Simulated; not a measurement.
# Charge state −1 of V_K in KZnF3 (Pm-3m)

One charge state (−1) of a vacancy in KZnF3 (Pm-3m), run in a cell of 40 host atoms with 1 K taken out.

Main program and level: unnamed code; plane-wave PAW DFT, PBEsol; relaxation and single points of a defect supercell at fixed charge in a uniform background.

### Step 1. The structure

The cell holds 39 atoms: 7 K, 8 Zn and 24 F. Its edges and angles: a = 8.104 Å, b = 8.104 Å, c = 8.104 Å, α = 90.0°, β = 90.0°, γ = 90.0°. It derives from KZnF3 (space group Pm-3m). Nearest the centre at fractional (0.500, 0.500, 0.500): F14 at 2.87 Å, F10 at 2.87 Å, F19 at 2.87 Å, F30 at 2.87 Å, F28 at 2.87 Å, F23 at 2.87 Å, F20 at 2.87 Å, F33 at 2.87 Å. The cell carries charge −1.

Coordinates:

```xyz
39
Lattice="8.1038 0.0000 0.0000 0.0000 8.1038 0.0000 0.0000 0.0000 8.1038" Properties=species:S:1:pos:R:3 pbc="T T T"
K     0.0000    0.0000    0.0000
Zn    2.0260    2.0260    2.0260
F     0.0000    2.0260    2.0260
F     2.0260    0.0000    2.0260
F     2.0260    2.0260    0.0000
K     0.0000    0.0000    4.0519
Zn    2.0260    2.0260    6.0779
F     0.0000    2.0260    6.0779
F     2.0260    0.0000    6.0779
F     2.0260    2.0260    4.0519
K     0.0000    4.0519    0.0000
Zn    2.0260    6.0779    2.0260
F     0.0000    6.0779    2.0260
F     2.0260    4.0519    2.0260
F     2.0260    6.0779    0.0000
K     0.0000    4.0519    4.0519
Zn    2.0260    6.0779    6.0779
F     0.0000    6.0779    6.0779
F     2.0260    4.0519    6.0779
F     2.0260    6.0779    4.0519
K     4.0519    0.0000    0.0000
Zn    6.0779    2.0260    2.0260
F     4.0519    2.0260    2.0260
F     6.0779    0.0000    2.0260
F     6.0779    2.0260    0.0000
K     4.0519    0.0000    4.0519
Zn    6.0779    2.0260    6.0779
F     4.0519    2.0260    6.0779
F     6.0779    0.0000    6.0779
F     6.0779    2.0260    4.0519
K     4.0519    4.0519    0.0000
Zn    6.0779    6.0779    2.0260
F     4.0519    6.0779    2.0260
F     6.0779    4.0519    2.0260
F     6.0779    6.0779    0.0000
Zn    6.0779    6.0779    6.0779
F     4.0519    6.0779    6.0779
F     6.0779    4.0519    6.0779
F     6.0779    6.0779    4.0519
```

The host's dielectric constants go in as inputs: 2.43 for the electrons alone, 9.94 with the ions, computed on the host (DFPT, PBEsol).

The cell's shortest repeat is 8.1 Å.

### Step 2. Geometry, PBEsol

Random displacements of about 0.05 Å break the site symmetry at the start, so that the relaxation can reach a distorted minimum if there is one. Forces are taken at the zone centre alone. The cell holds 1 electron more than the neutral one, with a uniform background that keeps it neutral on the whole.

qm1.relax/input.yaml reads:

```yaml
crystal:
  lattice:
    - [4.0519145, 0.0, 0.0]
    - [0.0, 4.0519145, 0.0]
    - [0.0, 0.0, 4.0519145]
  atoms:
    - { symbol: K, position: [0.0, 0.0, 0.0] }
    - { symbol: Zn, position: [0.5, 0.5, 0.5] }
    - { symbol: F, position: [0.0, 0.5, 0.5] }
    - { symbol: F, position: [0.5, 0.0, 0.5] }
    - { symbol: F, position: [0.5, 0.5, 0.0] }
  supercell: [2, 2, 2]
  defects: [{ vacancy: 35 }]
total_charge: -1
basis:
  ecutwfc: 420
  xc_grid: 2
hamiltonian:
  xc: pbesol
kpoints:
  mp_grid: { grid: [1, 1, 1] }
scf:
  occupations: { method: fixed }
  max_iter: 60
output:
  forces: true
  charged_corrections: { epsilon: 2.43, static_epsilon: 9.94 }
relax:
  f_tol: 0.02
  max_steps: 80
  random_displacement: { amplitude: 0.05, seed: 5015 }
checkpoint:
  write: "../qm1.relax.run"
  compress: false
  write_wavefunctions: true
  write_every: 100000
```

Started as:

```bash
$ dft run input.yaml --threads 2 --pin off --max-ram 3768MiB --backend cpu --events-out ev --progress --plain --runs-dir out
```

Numbers of over 12 decimals in the logs are rounded to 6 here.

The log of the run:

```text
[... repeated set-up lines and file paths are left out, and long positions are rounded to six places ...]
Engine: dft, aarch64-unknown-linux-gnu
Pseudopotentials: kind: paw
Pseudopotential: K, paw, valence charge 9, recommended cutoff 420 eV (normal), K.paw
Pseudopotential: Zn, paw, valence charge 12, recommended cutoff 420 eV (normal), Zn.paw
Pseudopotential: F, paw, valence charge 7, recommended cutoff 420 eV (normal), F.paw
Functional definition: PBEsol
  exchange = pbesol_x
  correlation = pbesol_c
Crystal: 39 atoms, lattice volume = 532.195 Å³
Basis set: ecut = 420 eV, 10395 PW (Γ), exchange–correlation on 120×120×120 points (8 copies of the dense FFT grid, shifted against one another)
Bands: 203, of which v1, the nominal top of the filled ones, is band 164 counted from 1 (163 counted from 0)
Symmetry: 1 space group operations
k-points: 1
Non-local potential: K, projectors of the file, l = 0: 3, l = 1: 2, l = 2: 2
Non-local potential: Zn, projectors of the file, l = 0: 2, l = 1: 2, l = 2: 3, l = 3: 1
Non-local potential: F, projectors of the file, l = 0: 2, l = 1: 2, l = 2: 1
PAW form: soft (Blöchl's): semilocal exchange-correlation on the pseudo side does not see the compensation charge
PAW frozen core: K, regenerated for the run's functional, and the local potential with it (the file was generated under x = pbe(κ = 0.804, μ = 0.219515), c = pbe(β = 0.066725))
PAW frozen core: Zn, regenerated for the run's functional, and the local potential with it (the file was generated under x = pbe(κ = 0.804, μ = 0.219515), c = pbe(β = 0.066725))
PAW frozen core: F, regenerated for the run's functional, and the local potential with it (the file was generated under x = pbe(κ = 0.804, μ = 0.219515), c = pbe(β = 0.066725))
PAW one-centre angular grid: K, 110 points (default); XC on 64 Gauss nodes
PAW one-centre angular grid: Zn, 590 points (default); XC on 64 Gauss nodes
PAW one-centre angular grid: F, 110 points (default); XC on 64 Gauss nodes
Initial density: superposition of atomic densities (neutral atoms scaled as one to the charged cell's electrons: chi_scale 0, normalization atom), corrected by the library's trained network
Initial wavefunctions: pseudopotential atomic-orbital guess
Functional: x = pbesol(κ = 0.804, μ = 0.123457), c = pbesol(β = 0.046)
SCF iter   1: F=—  HF=-56096.213939 eV  |F-HF|=—  |Δ(HF+E_count)|=         —  Δρ=2.31e-2  dr2=1.64e0  ethr=1.77e-3  ⟨swp⟩=4.0  Hψ=634  notcnv=0  defer=36
preconditioner: auto → Resta (q_TF=auto, 2.517 Å⁻¹)  ε∞=4.0  [insulator: Δε(μ)=3.228 eV  Ē_g=16.890 eV  n_scr=146 (ndim 8)  ℏωp=29.2 eV  f_vac=0.088  ε∞_Penn≈4.0]
SCF iter   2: F=—  HF=-56095.692360 eV  |F-HF|=—  |Δ(HF+E_count)|=   5.22e-1  Δρ=3.35e-3  dr2=4.12e-2  ethr=5.02e-4  ⟨swp⟩=2.0  Hψ=333  notcnv=0  defer=36
SCF iter   3: F=—  HF=-56095.677034 eV  |F-HF|=—  |Δ(HF+E_count)|=   1.53e-2  Δρ=1.96e-3  dr2=1.84e-2  ethr=1.26e-5  ⟨swp⟩=2.0  Hψ=303  notcnv=0  defer=37
SCF iter   4: F=—  HF=-56095.677768 eV  |F-HF|=—  |Δ(HF+E_count)|=   7.34e-4  Δρ=8.75e-4  dr2=3.32e-3  ethr=5.60e-6  ⟨swp⟩=2.0  Hψ=334  notcnv=0  defer=37
SCF iter   5: F=—  HF=-56095.678773 eV  |F-HF|=—  |Δ(HF+E_count)|=   1.00e-3  Δρ=3.09e-4  dr2=5.05e-4  ethr=1.01e-6  ⟨swp⟩=2.0  Hψ=282  notcnv=0  defer=37
SCF iter   6: F=—  HF=-56095.679073 eV  |F-HF|=—  |Δ(HF+E_count)|=   3.00e-4  Δρ=8.49e-5  dr2=5.50e-5  ethr=1.54e-7  ⟨swp⟩=2.0  Hψ=302  notcnv=0  defer=37
SCF iter   7: F=—  HF=-56095.679082 eV  |F-HF|=—  |Δ(HF+E_count)|=   9.34e-6  Δρ=6.09e-5  dr2=1.63e-5  ethr=3.05e-9  ⟨swp⟩=4.0  Hψ=646  notcnv=0
SCF iter   8: F=-56095.679080 eV  HF=-56095.679081 eV  |F-HF|=1.04e-6  |Δ(HF+E_count)|=   1.33e-6  Δρ=2.30e-5  dr2=3.00e-6  ethr=3.05e-9  ⟨swp⟩=4.0  Hψ=638  notcnv=0
SCF 1 converged in 8 iterations: F = -56095.679080 eV  dr2 = 3.00e-6
  greatest PAW one-centre occupation: 0.994 electrons in one spin orbital (limit 2), on the Zn atom at site 6 (counted from 0), in its partial waves of l = 2
relax step   1: F+E_penalty+E_count = -56095.67907981 eV  Δ(F+E_penalty+E_count) = +0.000e0 eV  max|allowed force component| = 1.290e0 eV/Å  Δτ_max = 0.0000 Å  (8 SCF iters, dr2 threshold 1.00e-5 eV, accepted)
[... the SCF cycles and remarks between the steps are left out from here to the last step ...]
relax step   2: F+E_penalty+E_count = -56096.14619610 eV  Δ(F+E_penalty+E_count) = -4.671e-1 eV  max|allowed force component| = 7.091e-1 eV/Å  Δτ_max = 0.1253 Å  (7 SCF iters, dr2 threshold 1.00e-4 eV, accepted)
relax step   3: F+E_penalty+E_count = -56096.35687897 eV  Δ(F+E_penalty+E_count) = -2.107e-1 eV  max|allowed force component| = 1.240e-2 eV/Å  Δτ_max = 0.0859 Å  (7 SCF iters, dr2 threshold 3.14e-5 eV, accepted)
iter 1 solved again at ethr=3.17e-9 eV; its pass at ethr=3.10e-3 eV (dr2=1.04e-5 eV) is discarded
SCF iter   1: F=—  HF=-56096.356417 eV  |F-HF|=—  |Δ(HF+E_count)|=         —  Δρ=3.92e-5  dr2=1.04e-5  ethr=3.17e-9  ⟨swp⟩=1.0  Hψ=507  notcnv=0  defer=35
SCF iter   2: F=—  HF=-56096.356879 eV  |F-HF|=—  |Δ(HF+E_count)|=   4.62e-4  Δρ=2.19e-5  dr2=4.86e-6  ethr=3.17e-9  ⟨swp⟩=3.0  Hψ=309  notcnv=0  defer=35
SCF iter   3: F=—  HF=-56096.356881 eV  |F-HF|=—  |Δ(HF+E_count)|=   2.26e-6  Δρ=2.12e-5  dr2=1.97e-6  ethr=1.48e-9  ⟨swp⟩=2.0  Hψ=297  notcnv=0  defer=35
SCF iter   4: F=—  HF=-56096.356881 eV  |F-HF|=—  |Δ(HF+E_count)|=   2.53e-7  Δρ=3.97e-6  dr2=1.22e-7  ethr=6.00e-10  ⟨swp⟩=2.0  Hψ=310  notcnv=0  defer=35
SCF iter   5: F=-56096.356881 eV  HF=-56096.356881 eV  |F-HF|=2.11e-8  |Δ(HF+E_count)|=   5.11e-8  Δρ=2.67e-6  dr2=3.43e-8  ethr=3.05e-11  ⟨swp⟩=4.0  Hψ=602  notcnv=0
SCF 4 converged in 5 iterations: F = -56096.356881 eV  dr2 = 3.43e-8
relax step   4: F+E_penalty+E_count = -56096.35688121 eV  Δ(F+E_penalty+E_count) = -2.235e-6 eV  max|allowed force component| = 1.238e-2 eV/Å  Δτ_max = 0.0000 Å  (5 SCF iters, accepted)
NSCF: frozen V_eff on 1 k-points
the band table was solved once a step of the walk had ended and its energy, with any forces and stress, was formed, with the checks that follow a solve (902 applications of the Hamiltonian). They found nothing against the state; [...]
SCF converged after 5 iterations
Free energy (F): -56096.356881 eV
Harris-Foulkes:  -56096.356881 eV  (|F-HF|=2.11e-8)
Internal energy: -56096.356881 eV  (E = F + TS)
E sigma→0 (E₀):  -56096.356881 eV
Fermi energy:    3.507879 eV
--- Per-component energies (eV) ---
  E_band       = -1323.186108
  E_kinetic    = 7785.581925
  E_local      = -33399.113610  (includes V_loc(G=0)·N_el)
  E_nonlocal   = 6873.985971
  E_hartree    = 13244.911228
  E_xc         = -3902.715966
  E_vxc        = -3995.922963  (∫ρ·V_xc dr)
  E_paw        = -24380.971822  (= ΣΔE_a)
  E_vpaw       = -5077.573592  (= ΣTr[D̂ρ^β])
  E_aug_tail   = 0.045659  (compensation charges beyond the density's cutoff)
  E_ewald      = -22326.232924
  E_core_change = 8.152659  (= ΣΔE_core)
  E_smearing   = -0.000000  (= −TS)
  E_closure    = 0.000000  (closes the sum)
  E_deformation_potential = -12.853958  (in the stress; not in F)
  Σ components = -56096.356881   (vs F -56096.356881, Δ=0.00e0)
--- Forces (eV/Å), atoms counted from 1 ---
  atom   1  K      0.00636772     0.00559295    -0.00361821
  atom   2  Zn    -0.00155389     0.00168578    -0.00587920
  atom   3  F     -0.00494172    -0.00053761    -0.00122162
  atom   4  F     -0.00551738    -0.00235050     0.00279138
  atom   5  F     -0.00348079     0.00273835     0.00115668
  atom   6  K      0.00000902     0.00173964     0.00293049
  atom   7  Zn     0.00357254    -0.00501087    -0.00055088
  atom   8  F     -0.01017691    -0.00021491     0.00404533
  atom   9  F     -0.00259626     0.00678944     0.00288210
  atom  10  F      0.01037187     0.00572250     0.00273678
  atom  11  K      0.00410410    -0.00169071    -0.00350797
  atom  12  Zn     0.00597094    -0.00399548    -0.00197801
  atom  13  F     -0.00751168     0.00637322    -0.00259414
  atom  14  F     -0.00162338     0.00056879     0.00476173
  atom  15  F     -0.00009098    -0.00004478     0.00709674
  atom  16  K      0.00286469    -0.00087875     0.00258500
  atom  17  Zn     0.00560906    -0.00953960     0.00051366
  atom  18  F      0.00305468     0.00739464     0.00003184
  atom  19  F      0.00788278     0.00203520    -0.00656213
  atom  20  F      0.00955881    -0.00524039     0.00065089
  atom  21  K     -0.00663785    -0.00378471     0.00648020
  atom  22  Zn    -0.00147401    -0.00159871    -0.00113424
  atom  23  F      0.00948161     0.00519189     0.00523438
  atom  24  F      0.00133292     0.00375204    -0.00306713
  atom  25  F     -0.00001638    -0.00214462    -0.00093230
  atom  26  K     -0.00033388    -0.00605807     0.00101171
  atom  27  Zn     0.01025703     0.00480991     0.00312131
  atom  28  F      0.00594836     0.00238062    -0.01237813
  atom  29  F     -0.00412029    -0.00262306     0.00720560
  atom  30  F     -0.00271007     0.00114333    -0.00784595
  atom  31  K     -0.00298932     0.00306594    -0.00059209
  atom  32  Zn     0.00203459    -0.00373608    -0.00396915
  atom  33  F     -0.00568515    -0.00199791     0.00269074
  atom  34  F     -0.00283065     0.00061257     0.00533563
  atom  35  F      0.00087228     0.00518509     0.00328188
  atom  36  Zn    -0.00132060    -0.00385464    -0.00525452
  atom  37  F     -0.00753769    -0.00457654    -0.00976591
  atom  38  F     -0.00845393    -0.00212949    -0.00133953
  atom  39  F     -0.00766777    -0.00474625     0.00563450
  max |Σ_I F_I| component: 2.82e-5 eV/Å
--- Charged-cell corrections in eV (Makov–Payne, q = -1.000 e, ε = 9.940) ---
  F (periodic)     = -56096.356881  (uncorrected; the corrections below are reported, never added to it)
  E_corr1          = +0.253600  (monopole, q²α_M/2εL)
  F Makov-Payne    = -56096.103281  (F + E_corr1; no measured alignment; for a localised charge, not one spread in a band: unchecked)
  no potential alignment in this run, which stands beside a crystal: run the host's input off dft write-host-input, and read the two finished runs by dft place-levels (neither reads a slab, a wire or a sheet, whose cell leaves a vacuum)
--- Band table (eV) ---
  k-point 0: bands = ["-23.4618", "-23.4552", "-23.4527", "-23.3483", [... 195 left out ...] "14.6119", "14.6128", "14.6135", "14.8711"]
--- Relaxed structure (4 steps of the walk, 4 accepted, 0 SCFs on fresh bases) ---
  F+E_penalty+E_count = -56096.35688121 eV   max|allowed force component| = 1.238e-2 eV/Å
  atoms:
    - { symbol: K, position: [-0.000279, -0.001085, -3.838820350215254e-5] }
    - { symbol: Zn, position: [0.252447, 0.251705, 0.252250] }
    - { symbol: F, position: [1.352683666243316e-5, 0.248851, 0.249142] }
    - { symbol: F, position: [0.248437, -0.000736, 0.248860] }
    - { symbol: F, position: [0.248312, 0.247374, -0.000191] }
    - { symbol: K, position: [-3.854222033684548e-6, -0.000656, 0.499654] }
    - { symbol: Zn, position: [0.252138, 0.251882, 0.747428] }
    - { symbol: F, position: [2.1472430298227935e-6, 0.247744, 0.750445] }
    - { symbol: F, position: [0.249316, -0.000785, 0.750178] }
    - { symbol: F, position: [0.241622, 0.241245, 0.499768] }
    - { symbol: K, position: [-0.000187, 0.499353, 6.531505032261544e-5] }
    - { symbol: Zn, position: [0.252523, 0.746898, 0.252172] }
    - { symbol: F, position: [0.000159, 0.749328, 0.248303] }
    - { symbol: F, position: [0.242904, 0.499274, 0.240728] }
    - { symbol: F, position: [0.249097, 0.751058, -0.000367] }
    - { symbol: K, position: [-0.000208, 0.499381, 0.499702] }
    - { symbol: Zn, position: [0.252367, 0.747008, 0.747294] }
    - { symbol: F, position: [-0.000145, 0.750535, 0.751405] }
    - { symbol: F, position: [0.241111, 0.499405, 0.758686] }
    - { symbol: F, position: [0.240938, 0.757289, 0.499750] }
    - { symbol: K, position: [0.500274, -0.000615, -0.000677] }
    - { symbol: Zn, position: [0.747512, 0.251751, 0.252288] }
    - { symbol: F, position: [0.499918, 0.240109, 0.241082] }
    - { symbol: F, position: [0.751965, -0.000732, 0.248937] }
    - { symbol: F, position: [0.751591, 0.247870, -0.000186] }
    - { symbol: K, position: [0.499882, -0.000183, 0.499684] }
    - { symbol: Zn, position: [0.747329, 0.251797, 0.747349] }
    - { symbol: F, position: [0.499718, 0.241536, 0.759156] }
    - { symbol: F, position: [0.750998, -0.000558, 0.750314] }
    - { symbol: F, position: [0.757617, 0.241342, 0.499887] }
    - { symbol: K, position: [0.500056, 0.499180, -0.000168] }
    - { symbol: Zn, position: [0.747543, 0.746855, 0.252318] }
    - { symbol: F, position: [0.500127, 0.758326, 0.241858] }
    - { symbol: F, position: [0.757556, 0.499240, 0.241058] }
    - { symbol: F, position: [0.750957, 0.750561, -0.000194] }
    - { symbol: Zn, position: [0.747608, 0.746900, 0.747340] }
    - { symbol: F, position: [0.500186, 0.757429, 0.758142] }
    - { symbol: F, position: [0.758848, 0.499288, 0.758146] }
    - { symbol: F, position: [0.758987, 0.757484, 0.499699] }
```

It took 18 s on 2 threads of Arm Neoverse V2, shared host; peak memory 0.68 GiB.

Relaxation path:

```tsv
step	energy less that of the first step (eV)	largest force component (eV/Å)
1	0.0000	1.2903
2	-0.4671	0.7091
3	-0.6778	0.0124
4	-0.6778	0.0124
```

The atoms that moved most (Å, from the sites as typed, ahead of the random displacement, the mean shift of all atoms taken out):

```tsv
atom	dx	dy	dz	length
F23	-0.001	-0.074	-0.070	0.103
F19	-0.072	0.001	0.072	0.102
F38	0.072	0.000	0.068	0.099
F28	-0.002	-0.063	0.076	0.099
F39	0.073	0.066	-0.001	0.099
F20	-0.073	0.065	0.000	0.098
F33	0.001	0.073	-0.064	0.097
F37	0.002	0.066	0.068	0.095
```

Final coordinates:

```xyz
39
Lattice="8.1038 0.0000 0.0000 0.0000 8.1038 0.0000 0.0000 0.0000 8.1038" Properties=species:S:1:pos:R:3 pbc="T T T"
K    -0.0023   -0.0088   -0.0003
Zn    2.0458    2.0398    2.0442
F     0.0001    2.0166    2.0190
F     2.0133   -0.0060    2.0167
F     2.0123    2.0047   -0.0015
K     0.0000   -0.0053    4.0491
Zn    2.0433    2.0412    6.0570
F     0.0000    2.0077    6.0815
F     2.0204   -0.0064    6.0793
F     1.9581    1.9550    4.0500
K    -0.0015    4.0467    0.0005
Zn    2.0464    6.0527    2.0436
F     0.0013    6.0724    2.0122
F     1.9684    4.0460    1.9508
F     2.0186    6.0864   -0.0030
K    -0.0017    4.0469    4.0495
Zn    2.0451    6.0536    6.0559
F    -0.0012    6.0822    6.0893
F     1.9539    4.0471    6.1483
F     1.9525    6.1369    4.0499
K     4.0541   -0.0050   -0.0055
Zn    6.0577    2.0402    2.0445
F     4.0512    1.9458    1.9537
F     6.0938   -0.0059    2.0173
F     6.0908    2.0087   -0.0015
K     4.0510   -0.0015    4.0494
Zn    6.0562    2.0405    6.0564
F     4.0496    1.9574    6.1521
F     6.0860   -0.0045    6.0804
F     6.1396    1.9558    4.0510
K     4.0524    4.0453   -0.0014
Zn    6.0580    6.0524    2.0447
F     4.0529    6.1453    1.9600
F     6.1391    4.0458    1.9535
F     6.0856    6.0824   -0.0016
Zn    6.0585    6.0527    6.0563
F     4.0534    6.1381    6.1439
F     6.1496    4.0461    6.1439
F     6.1507    6.1385    4.0495
```

The largest force component ends at 0.0124 eV/Å, within the tolerance of 0.02 eV/Å. The energy fell by 0.68 eV, counted from the randomly displaced start.

Neighbours of the ideal centre at the end:

```tsv
atom	distance (Å)
F37	2.954
F30	2.958
F20	2.959
F14	2.959
F33	2.960
F39	2.960
F34	2.960
F38	2.963
F10	2.963
F19	2.966
F28	2.966
F23	2.973
```

[end of part 1 of 2]

[Logs are printed without paths, hosts, clocks, repeated set-up lines and the standing remarks that a program may print on its own settings, such as how far it seeks lower states.]

[Hosts, paths, dates, database ids (printed as entryN), source tags and the programs' standing remarks are cut or masked in the printed files.]

[A defect's name tells the site on which it was built; relaxed atoms can leave that site.]

[For some hosts the program warned that the k-mesh of the response run may be too coarse for force constants and the static dielectric constant; such warnings are not shown here.]
